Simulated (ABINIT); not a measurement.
Records of electronic-structure calculations.

```
SnS (Pnma): modes at Γ and the response to a field
1.0
    10.98384    0.00000    0.00000
     0.00000    3.93973    0.00000
     0.00000    0.00000    4.22225
Sn S
4 4
Direct
  0.11817 0.25000 0.11349
  0.38183 0.75000 0.61349
  0.61817 0.25000 0.38651
  0.88183 0.75000 0.88651
  0.85287 0.25000 0.47777
  0.64713 0.75000 0.97777
  0.35287 0.25000 0.02223
  0.14713 0.75000 0.52223
# method: DFT LDA, scalar-relativistic, plane waves, HGH norm-conserving pseudopotentials
# program: ABINIT 10.8.3
# settings of one run: cutoff 24 Ha, 2×6×6 k-mesh, nonlocal form spherical harmonics, fixed occupations, q point (0, 0, 0), field response on, tolvrs 1.00e-10
# notes: The program’s warnings: Pseudopotential file pspxc: 1, not equal TO input ixc: 7 
. The field response is not converged in its k mesh. ε∞, the Born charges and what follows from them are probably not converged in the k mesh. These are harmonic frequencies at zero temperature: anharmonic shifts and linewidths and thermal expansion are left out. The HGH files keep few electrons and have no core correction, which is cheap but rough for Sn.
# space group after relaxation: Pnma
# volume per atom: 22.8 Å³
# highest optical zone-centre mode (no LO-TO term): 275.5 cm⁻¹
# lowest optical zone-centre mode: 40.2 cm⁻¹
# highest mode moved by the LO-TO term (probably not converged in the k mesh): 280.9 cm⁻¹
# mean high-frequency dielectric constant (probably not converged in the k mesh): 16.8
# largest Born charge in size (third of the trace) (probably not converged in the k mesh): 3.93 e
# mean static dielectric constant (probably not converged in the k mesh): 41.5
# imaginary optical modes at the zone centre (no q mesh in this session): none
```

Wall times in the study that this comes from, which may hold more runs than are used here (ABINIT, LDA, SnS, 8 atoms), on shared hosts:

| run | k-mesh | cutoff | hardware | runs | wall time |
| --- | --- | --- | --- | --- | --- |
| single point | 2×4×4 | 24 Ha | 16 MPI ranks of Arm Neoverse V2 | 1 | 16 s |
| relax cell and atoms | 2×6×6 | 31 Ha | 16 MPI ranks of Arm Neoverse V2 | 1 | 14 min |
| single point | 2×6×6 | 24 Ha | 16 MPI ranks of Arm Neoverse V2 | 1 | 7.1 s |
| non-self-consistent bands | 2×6×6 | 24 Ha | 16 MPI ranks of Arm Neoverse V2 | 1 | 9.7 s |
| zone-centre linear response | 2×6×6 | 24 Ha | 16 MPI ranks of Arm Neoverse V2 | 1 | 3.1 min |
| zone-centre analysis | 2×6×6 | 24 Ha | 1 thread of Arm Neoverse V2 | 2 | 0.52 s each |

Each time is that of one step. Some steps read the files of earlier runs, which need not all be listed here.

[Host names and launcher messages were left out of these logs when they were recorded.]

[Logs are printed without paths, hosts, clocks, repeated set-up lines and the standing remarks that a program may print on its own settings, such as how far it seeks lower states.]

[Hosts, paths, dates, database ids (printed as entryN), source tags and the programs' standing remarks are cut or masked in the printed files.]
